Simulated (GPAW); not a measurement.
# Magnetic state of MnAs from several starts

Does MnAs prefer parallel or opposed moments, or none?

Main program and level: GPAW 26.7.0; PBE; plane waves with GPAW's PAW setups, scalar-relativistic.

The experiments to compare with:

“Tunable Second-Order Structural Transition in As-Deficient MnAs” (2024, arxiv:2408.07781) quotes from earlier work for MnAs, hexagonal NiAs-type (stoichiometric single crystal from earlier work, 0 K): moment (saturation moment per Mn at 0 K, earlier single crystal) 3.4 ± 0.03 μB [literature value quoted from ref. [15]; 0 K value is necessarily extrapolated].

This is a report of a sequence of runs, with most program output left out.

The database entry behind the starting cell differs from later determinations by our own check (0.1 to 0.3 % short, probably kX units), so it need not match the best structure at ambient conditions.

## (1) Starting point

The structure is hexagonal, space group P6_3/mmc (No. 194). Conventional cell: a = 3.710 Å, b = 3.710 Å, c = 5.691 Å, α = 90.00°, β = 90.00°, γ = 120.00°. Nearest to Mn lie 6 As at 2.57 Å and 2 Mn at 2.85 Å. Nearest to As lie 6 Mn at 2.57 Å. Farther neighbours are not listed.

## (2) Order 1, typed as ferro ++

The parallel start comes first: it fits the smallest cell, keeps the most symmetry and shows whether parallel moments form.

order1.py reads:

```python
import json
import numpy as np
from ase import Atoms
from ase.parallel import paropen, parprint
from gpaw import GPAW

atoms = Atoms(['Mn', 'Mn', 'As', 'As'],
    cell=[[3.71, 0.0, 0.0],
         [-1.855, 3.21295425, 0.0],
         [0.0, 0.0, 5.691]],
    scaled_positions=[[0.0, 0.0, 0.0],
         [0.0, 0.0, 0.5],
         [0.33333333, 0.66666667, 0.25],
         [0.66666667, 0.33333333, 0.75]],
    pbc=True,
    magmoms=[3.5, 3.5, 0.0, 0.0])
atoms.calc = GPAW(mode={'name': 'pw', 'ecut': 550},
    xc='PBE',
    kpts={'size': (10, 10, 6), 'gamma': True},
    occupations={'name': 'fermi-dirac', 'width': 0.05},
    convergence={'density': 1e-05, 'energy': 1e-05},
    maxiter=200,
    symmetry={'tolerance': 1e-4},
    txt='order1.txt')
e = atoms.get_potential_energy(force_consistent=True)
res = {'free_energy': e, 'energy_sigma0': atoms.get_potential_energy(), 'fermi_energy': atoms.calc.get_fermi_level()}
res['moments'] = atoms.get_magnetic_moments().tolist()
res['total'] = atoms.get_magnetic_moment()
parprint('site moments (muB):', np.round(res['moments'], 3))
parprint(f"total moment: {res['total']:.3f} muB")
parprint(f'free energy: {e:.6f} eV')
atoms.calc.write('order1.gpw')
with paropen('results.json', 'w') as f:
    json.dump(res, f)
```

Started as:

```
$ OMP_NUM_THREADS=1 mpirun -n 4 gpaw python order1.py > order1.log
```

The job ended after 59 s (4 MPI ranks of Arm Neoverse V1, shared host; peak memory 0.91 GiB; 3.9 min of CPU time).

Spin moment in the augmentation sphere by atom:

| atom | spin moment in the augmentation sphere (μB) |
| --- | --- |
| Mn1 | 3.10 |
| Mn2 | 3.10 |
| As3 | -0.10 |
| As4 | -0.10 |

Read from the output:

```yaml
magnetization: 6.193 μB
final_state: ferromagnetic
```

After 13 cycles the largest moment stands at 3.10 μB.

## (3) Run 2 (antiferro +-)

An opposed order shows whether the pairs that it reverses prefer unlike signs.

order2.py is the script of step 2 with these lines changed:

```diff
@@ -15,3 +15,3 @@
     pbc=True,
-    magmoms=[3.5, 3.5, 0.0, 0.0])
+    magmoms=[3.5, -3.5, 0.0, 0.0])
 atoms.calc = GPAW(mode={'name': 'pw', 'ecut': 550},
@@ -23,3 +23,3 @@
     symmetry={'tolerance': 1e-4},
-    txt='order1.txt')
+    txt='order2.txt')
 e = atoms.get_potential_energy(force_consistent=True)
@@ -31,3 +31,3 @@
 parprint(f'free energy: {e:.6f} eV')
-atoms.calc.write('order1.gpw')
+atoms.calc.write('order2.gpw')
 with paropen('results.json', 'w') as f:
```

Started as:

```
$ OMP_NUM_THREADS=1 mpirun -n 4 gpaw python order2.py > order2.log
```

It took 55 s on 4 MPI ranks; peak memory 0.89 GiB.

Spin moment in the augmentation sphere by atom:

| atom | spin moment in the augmentation sphere (μB) |
| --- | --- |
| Mn1 | 2.94 |
| Mn2 | -2.94 |
| As3 | 0.00 |
| As4 | 0.00 |

Read from the output:

| Property | Result |
| --- | --- |
| magnetization | 0 μB |
| final state | antiferromagnetic |

It lies 64.6 meV a seeded atom over the first start, and its largest moment is 2.94 μB against 3.10 μB.

## (4) Order 3, typed as antiferro q=(0,0,1/2) +-+-

Reversing part of the moments tests the sign of the couplings between them.

The cell is doubled to 8 atoms to hold this order. Its mesh is chosen so that both cells sample the same points.

order3.py reads:

```python
import json
import numpy as np
from ase import Atoms
from ase.parallel import paropen, parprint
from gpaw import GPAW

atoms = Atoms(['Mn', 'Mn', 'Mn', 'Mn', 'As', 'As', 'As', 'As'],
    cell=[[3.71, 0.0, 0.0],
         [-1.855, 3.21295425, 0.0],
         [0.0, 0.0, 11.382]],
    scaled_positions=[[0.0, 0.0, 0.0],
         [0.0, 0.0, 0.5],
         [0.0, 0.0, 0.25],
         [0.0, 0.0, 0.75],
         [0.33333333, 0.66666667, 0.125],
         [0.33333333, 0.66666667, 0.625],
         [0.66666667, 0.33333333, 0.375],
         [0.66666667, 0.33333333, 0.875]],
    pbc=True,
    magmoms=[3.5, -3.5, 3.5, -3.5, 0.0, 0.0, 0.0, 0.0])
atoms.calc = GPAW(mode={'name': 'pw', 'ecut': 550},
    xc='PBE',
    kpts={'size': (10, 10, 3), 'gamma': True},
    occupations={'name': 'fermi-dirac', 'width': 0.05},
    convergence={'density': 1e-05, 'energy': 1e-05},
    maxiter=200,
    symmetry={'tolerance': 1e-4},
    txt='order3.txt')
e = atoms.get_potential_energy(force_consistent=True)
res = {'free_energy': e, 'energy_sigma0': atoms.get_potential_energy(), 'fermi_energy': atoms.calc.get_fermi_level()}
res['moments'] = atoms.get_magnetic_moments().tolist()
res['total'] = atoms.get_magnetic_moment()
parprint('site moments (muB):', np.round(res['moments'], 3))
parprint(f"total moment: {res['total']:.3f} muB")
parprint(f'free energy: {e:.6f} eV')
atoms.calc.write('order3.gpw')
with paropen('results.json', 'w') as f:
    json.dump(res, f)
```

Started as:

```
$ OMP_NUM_THREADS=1 mpirun -n 4 gpaw python order3.py > order3.log
```

The job ended after 3 min (4 MPI ranks; peak memory 1.2 GiB).

Spin moment in the augmentation sphere by atom:

| atom | spin moment in the augmentation sphere (μB) |
| --- | --- |
| Mn1 | 3.02 |
| Mn2 | -3.02 |
| Mn3 | 3.02 |
| Mn4 | -3.02 |
| As5 | -0.09 |
| As6 | 0.09 |
| As7 | 0.00 |
| As8 | 0.00 |

Read from the output:

```
magnetization : 0 μB
final state   : antiferromagnetic
```

It lies 10.4 meV a seeded atom over the first start, and its largest moment is 3.02 μB against 3.10 μB.

## (5) Start 4: antiferro q=(0,1/2,0) +-+-

Another pattern of signs weighs the neighbour shells otherwise.

This order needs a doubled cell of 8 atoms. Its mesh is chosen so that both cells sample the same points.

order4.py reads:

```python
import json
import numpy as np
from ase import Atoms
from ase.parallel import paropen, parprint
from gpaw import GPAW

atoms = Atoms(['Mn', 'Mn', 'Mn', 'Mn', 'As', 'As', 'As', 'As'],
    cell=[[3.71, 0.0, 0.0],
         [-3.71, 6.4259085, 0.0],
         [0.0, 0.0, 5.691]],
    scaled_positions=[[0.0, 0.0, 0.0],
         [0.0, 0.5, 0.0],
         [0.0, 0.0, 0.5],
         [0.0, 0.5, 0.5],
         [0.33333333, 0.33333333, 0.25],
         [0.33333333, 0.83333333, 0.25],
         [0.66666667, 0.16666667, 0.75],
         [0.66666667, 0.66666667, 0.75]],
    pbc=True,
    magmoms=[3.5, -3.5, 3.5, -3.5, 0.0, 0.0, 0.0, 0.0])
atoms.calc = GPAW(mode={'name': 'pw', 'ecut': 550},
    xc='PBE',
    kpts={'size': (10, 5, 6), 'gamma': True},
    occupations={'name': 'fermi-dirac', 'width': 0.05},
    convergence={'density': 1e-05, 'energy': 1e-05},
    maxiter=200,
    symmetry={'tolerance': 1e-4},
    txt='order4.txt')
e = atoms.get_potential_energy(force_consistent=True)
res = {'free_energy': e, 'energy_sigma0': atoms.get_potential_energy(), 'fermi_energy': atoms.calc.get_fermi_level()}
res['moments'] = atoms.get_magnetic_moments().tolist()
res['total'] = atoms.get_magnetic_moment()
parprint('site moments (muB):', np.round(res['moments'], 3))
parprint(f"total moment: {res['total']:.3f} muB")
parprint(f'free energy: {e:.6f} eV')
atoms.calc.write('order4.gpw')
with paropen('results.json', 'w') as f:
    json.dump(res, f)
```

Started as:

```
$ OMP_NUM_THREADS=1 mpirun -n 4 gpaw python order4.py > order4.log
```

Run time: 6.4 min. Hardware: 4 MPI ranks; peak memory 2.1 GiB.

This step gave:

```
magnetization  : 0 μB
final state    : antiferromagnetic
largest moment : 2.942 μB
```

It lies 64.5 meV a seeded atom over the first start, and its largest moment is 2.94 μB against 3.10 μB.

## (6) Start 5: antiferro q=(0,1/2,0) +--+

The cell is doubled to 8 atoms to hold this order. Its mesh is chosen so that both cells sample the same points.

order5.py is the script of step 5 with these lines changed:

```diff
@@ -19,3 +19,3 @@
     pbc=True,
-    magmoms=[3.5, -3.5, 3.5, -3.5, 0.0, 0.0, 0.0, 0.0])
+    magmoms=[3.5, -3.5, -3.5, 3.5, 0.0, 0.0, 0.0, 0.0])
 atoms.calc = GPAW(mode={'name': 'pw', 'ecut': 550},
@@ -27,3 +27,3 @@
     symmetry={'tolerance': 1e-4},
-    txt='order4.txt')
+    txt='order5.txt')
 e = atoms.get_potential_energy(force_consistent=True)
@@ -35,3 +35,3 @@
 parprint(f'free energy: {e:.6f} eV')
-atoms.calc.write('order4.gpw')
+atoms.calc.write('order5.gpw')
 with paropen('results.json', 'w') as f:
```

Started as:

```
$ OMP_NUM_THREADS=1 mpirun -n 4 gpaw python order5.py > order5.log
```

Elapsed: 6.3 min, on 4 MPI ranks; peak memory 2.1 GiB; 25 min of CPU time.

Read from the output:

- magnetization: 0 μB
- final state: antiferromagnetic
- largest moment: 3.072 μB

It lies 92.1 meV a seeded atom over the first start, and its largest moment is 3.07 μB against 3.10 μB.

## (7) Start 6: no spin polarisation

This run holds no moments, which gives a state to set the others against.

nospin.py reads:

```python
import json
import numpy as np
from ase import Atoms
from ase.parallel import paropen, parprint
from gpaw import GPAW

atoms = Atoms(['Mn', 'Mn', 'As', 'As'],
    cell=[[3.71, 0.0, 0.0],
         [-1.855, 3.21295425, 0.0],
         [0.0, 0.0, 5.691]],
    scaled_positions=[[0.0, 0.0, 0.0],
         [0.0, 0.0, 0.5],
         [0.33333333, 0.66666667, 0.25],
         [0.66666667, 0.33333333, 0.75]],
    pbc=True)
atoms.calc = GPAW(mode={'name': 'pw', 'ecut': 550},
    xc='PBE',
    kpts={'size': (10, 10, 6), 'gamma': True},
    occupations={'name': 'fermi-dirac', 'width': 0.05},
    convergence={'density': 1e-05, 'energy': 1e-05},
    maxiter=200,
    symmetry={'tolerance': 1e-4},
    txt='nospin.txt')
e = atoms.get_potential_energy(force_consistent=True)
res = {'free_energy': e, 'energy_sigma0': atoms.get_potential_energy(), 'fermi_energy': atoms.calc.get_fermi_level()}
parprint(f'free energy: {e:.6f} eV')
atoms.calc.write('nospin.gpw')
with paropen('results.json', 'w') as f:
    json.dump(res, f)
```

Started as:

```
$ OMP_NUM_THREADS=1 mpirun -n 4 gpaw python nospin.py > nospin.log
```

It took 25 s on 4 MPI ranks; peak memory 0.78 GiB.

This step gave:

```
final state : non-magnetic (no spin polarisation)
```

It lies 768 meV a seeded atom over the first start.

## (8) Ranking

These are free energies at a smearing of 0.05 eV, so its entropy term is in the differences. They are divided by the number of seeded atoms, so that cells of unlike size compare. Wavevectors q in the names are fractions of the reciprocal vectors of the first run's cell.

Orders:

| start | final state | typed order kept | energy over the lowest (meV a seeded atom) | largest site moment (μB) | net moment (μB a primitive cell) | mesh matched | CPU time (s) |
| --- | --- | --- | --- | --- | --- | --- | --- |
| ferro ++ | ferromagnetic | yes | 0 | 3.1 | 6.193 | yes | 236.9 |
| antiferro +- | antiferromagnetic | yes | 64.63 | 2.941 | 8.29e-5 | yes | 218.3 |
| antiferro q=(0,0,1/2) +-+- | antiferromagnetic | yes | 10.42 | 3.024 | 0 | yes | 717.2 |
| antiferro q=(0,1/2,0) +-+- | antiferromagnetic | yes | 64.46 | 2.942 | 0 | yes | 1531 |
| antiferro q=(0,1/2,0) +--+ | antiferromagnetic | yes | 92.12 | 3.072 | 0 | yes | 1523 |
| no spin polarisation | non-magnetic | - | 768.4 | 0 | 0 | yes | 101.3 |

## (9) Outcome

```json
{
 "lowest state found": "ferromagnetic (typed ferro ++)",
 "largest site moment": "3.10 μB",
 "next state": "antiferromagnetic, 10.4 meV a seeded atom higher",
 "energy gained by spin polarisation": "768 meV a seeded atom"
}
```

The lowest state found is ferromagnetic, reached from the start ferro ++, with moments up to 3.10 μB. The next state costs 10 meV a seeded atom. Forming the largest moments gains far more than ordering them, so they should outlast the ordering temperature. Only 6 starts are shown; other collinear patterns, canted and longer-period orders are not. A measured saturation moment is set beside the cell's net spin moment, without the orbital part, divided by the number of magnetic atoms.

Comparison with the measured values:

```
        quantity  measured            PBE
moment (Mn) (μB)       3.4  3.10 (-8.9 %)
```

Measured values from arxiv:2408.07781 (2024).

Verdict: The moment is off by -8.9 %. No cell relaxation is part of this session.

[Logs and program files are shortened in this print: banners, set-up blocks, solver, clock and traceback lines can be left out without a mark of their own.]

[Logs are printed without paths, hosts, clocks, repeated set-up lines and the standing remarks that a program may print on its own settings, such as how far it seeks lower states.]

[Hosts, paths, dates, database ids (printed as entryN), source tags and the programs' standing remarks are cut or masked in the printed files.]

[Where a cell is said to come from a database of computed structures, the database is the Materials Project.]
